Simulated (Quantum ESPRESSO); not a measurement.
# Collinear magnetic orders of Mn2Sb with Quantum ESPRESSO, part 2 of 2

A self-consistent run ends on one state, which hangs on the start. Several orders of Mn2Sb are started in Quantum ESPRESSO and their energies compared.

Quantum ESPRESSO 7.5; PBEsol; plane waves with GBRV 1.5 PBEsol potentials, no spin-orbit coupling.

So far, absolute magnetization (μB): step 2 (run 1, typed as ferro ++++) 13.6.

## (3) Start 2: antiferro ++−−

The input, pw.in:

```
&CONTROL
  calculation = 'scf'
  prefix = 'pwscf'
  outdir = './tmp'
  pseudo_dir = './pseudo'
  disk_io = 'nowf'
/
&SYSTEM
  ibrav = 0
  nat = 6
  ntyp = 3
  ecutwfc = 40
  ecutrho = 280
  nbnd = 57
  occupations = 'smearing'
  smearing = 'fd'
  degauss = 0.00734986
  nspin = 2
  starting_magnetization(1) = 0.2333
  starting_magnetization(2) = -0.2333
  starting_magnetization(3) = 0
/
&ELECTRONS
  conv_thr = 1.2d-08
  electron_maxstep = 150
  mixing_beta = 0.3
/
ATOMIC_SPECIES
Mn1    54.9380 mn_pbesol_v1.5.uspp.F.UPF
Mn2    54.9380 mn_pbesol_v1.5.uspp.F.UPF
Sb    121.7600 sb_pbesol_v1.4.uspp.F.UPF
CELL_PARAMETERS angstrom
   4.0780000000    0.0000000000    0.0000000000
   0.0000000000    4.0780000000    0.0000000000
   0.0000000000    0.0000000000    6.5570000000
ATOMIC_POSITIONS crystal
Mn1     0.0000000000    0.0000000000    0.0000000000
Mn1     0.5000000000    0.5000000000    0.0000000000
Mn2     0.5000000000    0.0000000000    0.2897000000
Mn2     0.0000000000    0.5000000000    0.7103000000
Sb      0.5000000000    0.0000000000    0.7207000000
Sb      0.0000000000    0.5000000000    0.2793000000
K_POINTS automatic
6 6 6 0 0 0
```

The run is started by

```console
> OMP_NUM_THREADS=1 mpirun -n 4 pw.x -nk 4 -in pw.in > pw.out
```

The program printed:

```text
[banner, memory and clock lines left out]
Program PWSCF v.7.5 starts

     Message from routine setup:
     using ibrav=0 with symmetry is DISCOURAGED, use correct ibrav instead

     bravais-lattice index     =            0
     lattice parameter (alat)  =       7.7063  a.u.
     unit-cell volume          =     735.8617 (a.u.)^3
     number of atoms/cell      =            6
     number of atomic types    =            3
     number of electrons       =        90.00
     number of Kohn-Sham states=           57
     kinetic-energy cutoff     =      40.0000  Ry
     charge density cutoff     =     280.0000  Ry
     scf convergence threshold =      1.2E-08
     mixing beta               =       0.3000
     number of iterations used =            8  plain     mixing
     Exchange-correlation= SLA  PW   PSX  PSC
                           (   1   4  10   8   0   0   0)

     celldm(1)=   7.706303  celldm(2)=   0.000000  celldm(3)=   0.000000
     celldm(4)=   0.000000  celldm(5)=   0.000000  celldm(6)=   0.000000

     crystal axes: (cart. coord. in units of alat)
               a(1) = (   1.000000   0.000000   0.000000 )
               a(2) = (   0.000000   1.000000   0.000000 )
               a(3) = (   0.000000   0.000000   1.607896 )

     reciprocal axes: (cart. coord. in units 2 pi/alat)
               b(1) = (  1.000000  0.000000  0.000000 )
               b(2) = (  0.000000  1.000000  0.000000 )
               b(3) = (  0.000000  0.000000  0.621931 )

     PseudoPot. # 1 for Mn read from file:
     mn_pbesol_v1.5.uspp.F.UPF
     Pseudo is Ultrasoft + core correction, Zval = 15.0

     PseudoPot. # 2 for Mn read from file:
     mn_pbesol_v1.5.uspp.F.UPF
     Pseudo is Ultrasoft + core correction, Zval = 15.0

     PseudoPot. # 3 for Sb read from file:
     sb_pbesol_v1.4.uspp.F.UPF
     Pseudo is Ultrasoft + core correction, Zval = 15.0

     atomic species   valence    mass     pseudopotential
     Mn1              15.00    54.93800     Mn( 1.00)
     Mn2              15.00    54.93800     Mn( 1.00)
     Sb               15.00   121.76000     Sb( 1.00)

     Starting magnetic structure
     atomic species   magnetization
     Mn1             0.233
     Mn2            -0.233
     Sb              0.000

     16 Sym. Ops., with inversion, found ( 8 have fractional translation)

   Cartesian axes

     site n.     atom                  positions (alat units)
         1        Mn1    tau(   1) = (   0.0000000   0.0000000   0.0000000  )
         2        Mn1    tau(   2) = (   0.5000000   0.5000000   0.0000000  )
         3        Mn2    tau(   3) = (   0.5000000   0.0000000   0.4658075  )
         4        Mn2    tau(   4) = (   0.0000000   0.5000000   1.1420885  )
         5        Sb     tau(   5) = (   0.5000000   0.0000000   1.1588107  )
         6        Sb     tau(   6) = (   0.0000000   0.5000000   0.4490854  )

     number of k points=    40  Fermi-Dirac smearing, width (Ry)=  0.0073
                       cart. coord. in units 2pi/alat
        k(    1) = (   0.0000000   0.0000000   0.0000000), wk =   0.0046296
        k(    2) = (   0.0000000   0.0000000   0.1036551), wk =   0.0092593
        k(    3) = (   0.0000000   0.0000000   0.2073103), wk =   0.0092593
        k(    4) = (   0.0000000   0.0000000  -0.3109654), wk =   0.0046296
        k(    5) = (   0.0000000   0.1666667   0.0000000), wk =   0.0185185
        [... 35 further k-points ...]

     Dense  grid:    58185 G-vectors     FFT dimensions: (  48,  48,  72)

     Smooth grid:    25189 G-vectors     FFT dimensions: (  32,  32,  50)

     Check: negative core charge=   -0.000042
     Generating pointlists ...
     new r_m :   0.2772 (alat units)  2.1364 (a.u.) for type    1
     new r_m :   0.2819 (alat units)  2.1723 (a.u.) for type    2
     new r_m :   0.2772 (alat units)  2.1364 (a.u.) for type    3

     Initial potential from superposition of free atoms

     starting charge      85.9997, renormalised to      90.0000
     Starting wfcs are   70 randomized atomic wfcs

     Self-consistent Calculation

     iteration #  1     ecut=    40.00 Ry     beta= 0.30
     Davidson diagonalization with overlap
     ethr =  1.00E-02,  avg # of iterations =  3.4

     total energy              =   -1209.87941570 Ry
     estimated scf accuracy    <      14.10313293 Ry

     total magnetization       =    -1.55 Bohr mag/cell
     absolute magnetization    =     9.96 Bohr mag/cell

     iteration #  2     ecut=    40.00 Ry     beta= 0.30
     Davidson diagonalization with overlap
     ethr =  1.00E-02,  avg # of iterations =  3.9

     total energy              =   -1209.26428719 Ry
     estimated scf accuracy    <      33.47108173 Ry

     total magnetization       =    -6.65 Bohr mag/cell
     absolute magnetization    =     8.37 Bohr mag/cell

     [... further iterations left out ...]

     iteration # 17     ecut=    40.00 Ry     beta= 0.30
     Davidson diagonalization with overlap
     ethr =  1.66E-10,  avg # of iterations =  2.3

     negative rho (up, down):  1.944E-04 0.000E+00

     total energy              =   -1213.45498699 Ry
     estimated scf accuracy    <       0.00000003 Ry

     total magnetization       =    -2.21 Bohr mag/cell
     absolute magnetization    =    13.82 Bohr mag/cell

     iteration # 18     ecut=    40.00 Ry     beta= 0.30
     Davidson diagonalization with overlap
     ethr =  3.00E-11,  avg # of iterations =  3.1

     negative rho (up, down):  1.945E-04 0.000E+00

     Magnetic moment per site  (integrated on atomic sphere of radius R)
     atom   1 (R=0.277)  charge= 13.7385  magn=  2.7641
     atom   2 (R=0.277)  charge= 13.7385  magn=  2.7641
     atom   3 (R=0.282)  charge= 13.6367  magn= -3.7535
     atom   4 (R=0.282)  charge= 13.6367  magn= -3.7535
     atom   5 (R=0.277)  charge= 12.3888  magn= -0.0177
     atom   6 (R=0.277)  charge= 12.3888  magn= -0.0177

     End of self-consistent calculation

     [... lines left out ...]
     the Fermi energy is    13.6472 ev

!    total energy              =   -1213.45498702 Ry
     estimated scf accuracy    <       0.00000001 Ry
     smearing contrib. (-TS)   =      -0.01055580 Ry
     internal energy E=F+TS    =   -1213.44443122 Ry

     The total energy is F=E-TS. E is the sum of the following terms:
     one-electron contribution =    -622.71707107 Ry
     hartree contribution      =     355.86897128 Ry
     xc contribution           =    -192.76552783 Ry
     ewald contribution        =    -753.83080361 Ry

     total magnetization       =    -2.21 Bohr mag/cell
     absolute magnetization    =    13.82 Bohr mag/cell

     convergence has been achieved in  18 iterations
```

Wall time 1.9 min (4 MPI ranks of Arm Neoverse V1, shared host); peak memory 0.78 GiB; 7.7 min of CPU time.

Spin moment in the atom's sphere by atom:

```csv
atom,spin moment in the atom's sphere (μB)
Mn1,2.76
Mn2,2.76
Mn3,-3.75
Mn4,-3.75
Sb5,-0.02
Sb6,-0.02
```

Numbers from this step:

* smearing term TS: 0.1436 eV
* magnetization: -2.207 μB
* absolute magnetization: 13.82 μB
* final state: ferrimagnetic

Spin density in the ac plane at fractional y = 0.000, with atoms of Mn and Sb within 0.2 Å of it.

Ten even steps from '_' (-5.5 e/Å³) to '@' (4.2 e/Å³), each cell a mean:
```
@@##**++++++++++++++++++**%%
##**++++++++++++++++++++****
++++++++++++++++++++++++++++
++++++++++++++++++++++++++++
++++++++++++++++++++++++++++
++++++++++++++++++++++++++++
++++++++++++++++++++++++++++
++++++++++++++++++++++++++++
++++++++++++++++++++++++++++
++++++++++++++++++++++++++++
++++++++++++++++++++++++++++
++++++++++++++++++++++++++++
++++++++++++++++++++++++++++
++++++++++++======++++++++++
++++++++++==..__--==++++++++
++++++++++--____::==++++++++
++++++++++==::::--++++++++++
++++++++++++====++++++++++++
++++++++++++++++++++++++++++
****++++++++++++++++++++++**
%%##**++++++++++++++++++**##
@@%%**++++++++++++++++**##@@
```
Columns run along a (4.1 Å), rows up along c (6.6 Å). Atoms in or near the plane, at fractional coordinates: Mn at (0.00, 0.00), Mn at (0.50, 0.29), Sb at (0.50, 0.72).

Valence density in the ac plane at fractional y = 0.000, with atoms of Mn and Sb within 0.2 Å of it. It is the smooth field of the valence electrons, not physical close to the nuclei.

Values in e/Å³, 22 rows by 14 columns, each cell a mean:
```
17 11  2  0  0  0  0  0  0  0  0  1  5 15
 7  3  1  0  0  0  0  0  0  0  0  0  2  5
 1  1  0  0  0  0  1  1  0  0  0  0  0  1
 0  0  0  0  1  1  2  2  2  1  0  0  0  0
 0  0  0  0  1  3  7  8  5  2  1  0  0  0
 0  0  0  0  1  5 12 15  9  3  1  0  0  0
 0  0  0  0  1  5 11 13  8  3  1  0  0  0
 0  0  0  0  1  2  5  6  4  1  0  0  0  0
 0  0  0  0  0  1  1  1  1  1  0  0  0  0
 0  0  0  0  0  0  0  0  0  0  0  0  0  0
 0  0  0  0  0  0  0  0  0  0  0  0  0  0
 0  0  0  0  0  0  0  0  0  0  0  0  0  0
 0  0  0  0  0  0  1  1  1  0  0  0  0  0
 0  0  0  0  0  1  4  6  3  1  0  0  0  0
 0  0  0  0  1  5 15 16 11  3  0  0  0  0
 0  0  0  0  1  7 17 13 14  3  0  0  0  0
 0  0  0  0  1  4 11 15  8  2  0  0  0  0
 0  0  0  0  0  1  2  3  2  1  0  0  0  0
 0  0  0  0  0  0  0  1  0  0  0  0  0  0
 3  2  1  0  0  0  0  0  0  0  0  0  1  2
14  8  2  0  0  0  0  0  0  0  0  1  4 11
13 14  3  1  0  0  0  0  0  0  0  1  7 17
```
Columns run along a (4.1 Å), rows up along c (6.6 Å). Atoms in or near the plane, at fractional coordinates: Mn at (0.00, 0.00), Mn at (0.50, 0.29), Sb at (0.50, 0.72).

## (4) Start 3: antiferro +−+−

Edit pw.in of step 3 so:

```diff
@@ -37,4 +37,4 @@
 Mn1     0.0000000000    0.0000000000    0.0000000000
-Mn1     0.5000000000    0.5000000000    0.0000000000
-Mn2     0.5000000000    0.0000000000    0.2897000000
+Mn2     0.5000000000    0.5000000000    0.0000000000
+Mn1     0.5000000000    0.0000000000    0.2897000000
 Mn2     0.0000000000    0.5000000000    0.7103000000
```

The program printed:

```text
     [... lines left out ...]
Program PWSCF v.7.5 starts
     [... lines left out ...]
     number of atoms/cell      =            6
     [... lines left out ...]
     number of electrons       =        90.00
     number of Kohn-Sham states=           57
     kinetic-energy cutoff     =      40.0000  Ry
     charge density cutoff     =     280.0000  Ry
     scf convergence threshold =      1.2E-08
     [... lines left out ...]
      4 Sym. Ops. (no inversion) found
     [... lines left out ...]
     number of k points=    64  Fermi-Dirac smearing, width (Ry)=  0.0073
     [... lines left out ...]
     iteration # 23     ecut=    40.00 Ry     beta= 0.30
     [... lines left out ...]
     Magnetic moment per site  (integrated on atomic sphere of radius R)
     atom   1 (R=0.277)  charge= 13.7372  magn=  2.7783
     atom   2 (R=0.277)  charge= 13.7374  magn= -2.7784
     atom   3 (R=0.277)  charge= 13.5760  magn=  3.6186
     atom   4 (R=0.277)  charge= 13.5760  magn= -3.6186
     atom   5 (R=0.277)  charge= 12.3827  magn= -0.0027
     atom   6 (R=0.277)  charge= 12.3827  magn=  0.0027
     [... lines left out ...]
     the Fermi energy is    13.7079 ev
!    total energy              =   -1213.43128606 Ry
     estimated scf accuracy    <          2.0E-09 Ry
     smearing contrib. (-TS)   =      -0.01597982 Ry
     [... lines left out ...]
     total magnetization       =    -0.00 Bohr mag/cell
     absolute magnetization    =    13.65 Bohr mag/cell
     convergence has been achieved in  23 iterations
```

It took 3.5 min on 4 MPI ranks; peak memory 0.87 GiB; 14 min of CPU time.

Spin moment in the atom's sphere by atom:

```csv
atom,spin moment in the atom's sphere (μB)
Mn1,2.78
Mn2,-2.78
Mn3,3.62
Mn4,-3.62
Sb5,0.00
Sb6,0.00
```

Read from the output:

```
smearing term TS       : 0.2174 eV
magnetization          : 0 μB
absolute magnetization : 13.65 μB
final state            : antiferromagnetic
```

## (5) Run 4, typed as no spin polarisation

The input, pw.in:

```
&CONTROL
  calculation = 'scf'
  prefix = 'pwscf'
  outdir = './tmp'
  pseudo_dir = './pseudo'
  disk_io = 'nowf'
/
&SYSTEM
  ibrav = 0
  nat = 6
  ntyp = 2
  ecutwfc = 40
  ecutrho = 280
  nbnd = 57
  occupations = 'smearing'
  smearing = 'fd'
  degauss = 0.00734986
/
&ELECTRONS
  conv_thr = 1.2d-08
  electron_maxstep = 150
  mixing_beta = 0.3
/
ATOMIC_SPECIES
Mn     54.9380 mn_pbesol_v1.5.uspp.F.UPF
Sb    121.7600 sb_pbesol_v1.4.uspp.F.UPF
CELL_PARAMETERS angstrom
   4.0780000000    0.0000000000    0.0000000000
   0.0000000000    4.0780000000    0.0000000000
   0.0000000000    0.0000000000    6.5570000000
ATOMIC_POSITIONS crystal
Mn      0.0000000000    0.0000000000    0.0000000000
Mn      0.5000000000    0.5000000000    0.0000000000
Mn      0.5000000000    0.0000000000    0.2897000000
Mn      0.0000000000    0.5000000000    0.7103000000
Sb      0.5000000000    0.0000000000    0.7207000000
Sb      0.0000000000    0.5000000000    0.2793000000
K_POINTS automatic
6 6 6 0 0 0
```

The program printed:

```text
     [... lines left out ...]
Program PWSCF v.7.5 starts
     [... lines left out ...]
     number of atoms/cell      =            6
     [... lines left out ...]
     number of electrons       =        90.00
     number of Kohn-Sham states=           57
     kinetic-energy cutoff     =      40.0000  Ry
     charge density cutoff     =     280.0000  Ry
     scf convergence threshold =      1.2E-08
     [... lines left out ...]
     16 Sym. Ops., with inversion, found ( 8 have fractional translation)
     [... lines left out ...]
     number of k points=    40  Fermi-Dirac smearing, width (Ry)=  0.0073
     [... lines left out ...]
     iteration # 15     ecut=    40.00 Ry     beta= 0.30
     [... lines left out ...]
     the Fermi energy is    13.2409 ev
!    total energy              =   -1213.23144144 Ry
     estimated scf accuracy    <          4.4E-09 Ry
     smearing contrib. (-TS)   =      -0.03319270 Ry
     [... lines left out ...]
     convergence has been achieved in  15 iterations
```

Run time: 45 s. Hardware: 4 MPI ranks; peak memory 0.47 GiB.

Numbers from this step:

```
smearing term TS : 0.4516 eV
final state      : non-magnetic (no spin polarisation)
```

## (6) The states side by side

An order is kept where moments of 0.15 μB or more survive with the typed signs; meshes match where a doubled cell samples the same k points as the first cell.

Ferrimagnetic means that a moment over 0.15 μB on a transition or rare-earth metal, induced ones included, opposes the net moment. Orders:

```csv
start,final state,typed order kept,energy over the lowest (meV a seeded atom),largest site moment (μB),net moment (μB a cell of the first run),mesh matched,CPU time (s)
ferro ++++,ferromagnetic,yes,99.69,3.604,12.92,yes,468.1
antiferro ++--,ferrimagnetic,yes,0,3.753,2.207,yes,461
antiferro +-+-,antiferromagnetic,yes,80.62,3.619,0,yes,849.2
no spin polarisation,non-magnetic,-,760.4,0,0,yes,181.6
```

## (7) A Heisenberg model

E = −Σ J e·e over ordered pairs of unit vectors, so each pair counts twice. As many shells are taken as there are differences of energy, so the couplings are solved for and no residual tests the model; further shells are folded in, and shells whose pairs keep their relative signs in all orders cancel and are not probed. Couplings from the energies:

```csv
pair,distance (Å),neighbours an atom,J (meV)
Mn-Mn,2.787,4,-12.46
Mn-Mn,2.884,2,7.693
```

## (8) Outcome

```yaml
lowest_state_found: ferrimagnetic (from antiferro ++--)
largest_site_moment: 3.75 μB
next_state_with_moments: antiferromagnetic, 80.6 meV a seeded atom higher
state_without_moments: 760 meV a seeded atom higher
j_of_the_weightiest_shell: -12.5 meV
```

What this shows: Forming the moments gains more than four times the spread of the orders, as local moments do. The largest moment changes by 4.0 % between the kept orders, as for well localised moments. This is the lowest of 4 collinear or spinless starts, no proof of the ground state. Energies are free energies at an electronic temperature of 1160 K, which lowers moments and differences where the moments are itinerant.

[Logs and program files are shortened in this print: banners, set-up blocks, solver, clock and traceback lines can be left out without a mark of their own.]

[Logs are printed without paths, hosts, clocks, repeated set-up lines and the standing remarks that a program may print on its own settings, such as how far it seeks lower states.]

[Hosts, paths, dates, database ids (printed as entryN), source tags and the programs' standing remarks are cut or masked in the printed files.]

[Where a cell is said to come from a database of computed structures, the database is the Materials Project.]
